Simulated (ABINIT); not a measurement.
CaAlSiH (P3m1), treated twice.

```
Ca Al Si H
1.0
     4.14328    0.00000    0.00000
    -2.07164    3.58819    0.00000
     0.00000    0.00000    4.69823
Ca Al Si H
1 1 1 1
Direct
  0.00000 0.00000 0.99992
  0.66667 0.33333 0.45711
  0.33333 0.66667 0.56589
  0.66667 0.33333 0.08378
```

The cell and positions are those that the Materials Project relaxed with its own functionals (PBE, PBE+U or r2SCAN), kept fixed.

The first (ABINIT, G0W0 on PBEsol, norm-conserving files, 3×3×4 mesh, 55 bands, screening to 106.1 eV, Godby-Needs plasmon pole) moved the gap on the mesh from 0.57 eV to 1.19 eV.

What gap does the second give (ABINIT, evGW0 on PBEsol, norm-conserving files, 3×3×4 mesh, 55 bands, screening to 106.1 eV, Godby-Needs plasmon pole, carried to self-consistency)?

1.27 eV, that is +0.08 eV from the first. Updating the levels in G widens the gap a little.

A denser mesh or path gives a starting gap of 0.29 eV: the GW mesh misses a band edge, so its gaps are not the fundamental one.

The 3×3×4 mesh is coarse for this cell, which bears on the long-range parts of exchange and screening.

Wall times in the study that this comes from, which may hold more runs than are used here (ABINIT, PBEsol, CaAlSiH, 4 atoms, cutoff 32 Ha), all on 4 MPI ranks of Arm Neoverse V2, shared host:

| run | k-mesh | bands | screening cutoff | frequencies | runs | wall time |
| --- | --- | --- | --- | --- | --- | --- |
| SCF | 6×6×4 | – | – | – | 1 | 14 s |
| states at fixed density | 3×3×4 | 59 | – | – | 1 | 18 s |
| screening | 3×3×4 | 55 | 3.9 Ha | plasmon pole | 1 | 9.5 s |
| G0W0 self-energy | 3×3×4 | 55 | 3.9 Ha | plasmon pole | 1 | 6.2 s |
| evGW0 self-energy, one cycle | 3×3×4 | 55 | 3.9 Ha | plasmon pole | 4 | 46 to 47 s each |

Each time is that of one step. Some steps read the files of earlier runs, which need not all be listed here.

[Paths, hosts, dates, memory and timing lines, banners, echoed tables and standing remarks are left out of the program output.]

[Logs are printed without paths, hosts, clocks, repeated set-up lines and the standing remarks that a program may print on its own settings, such as how far it seeks lower states.]

[Runs of the session that timed out or met a known fault of the program may be left out.]

[Hosts, paths, dates, database ids (printed as entryN), source tags and the programs' standing remarks are cut or masked in the printed files.]

[G0W0 gaps are taken among the corrected bands and points alone; a level outside them can change the order at an edge.]

[Where the unnamed code stands beside ABINIT at settings called matched, ABINIT's density can come from a denser mesh and the files from another edition; pairs whose starting gaps differed by over 0.03 eV were left out, so agreement reads better than it is.]
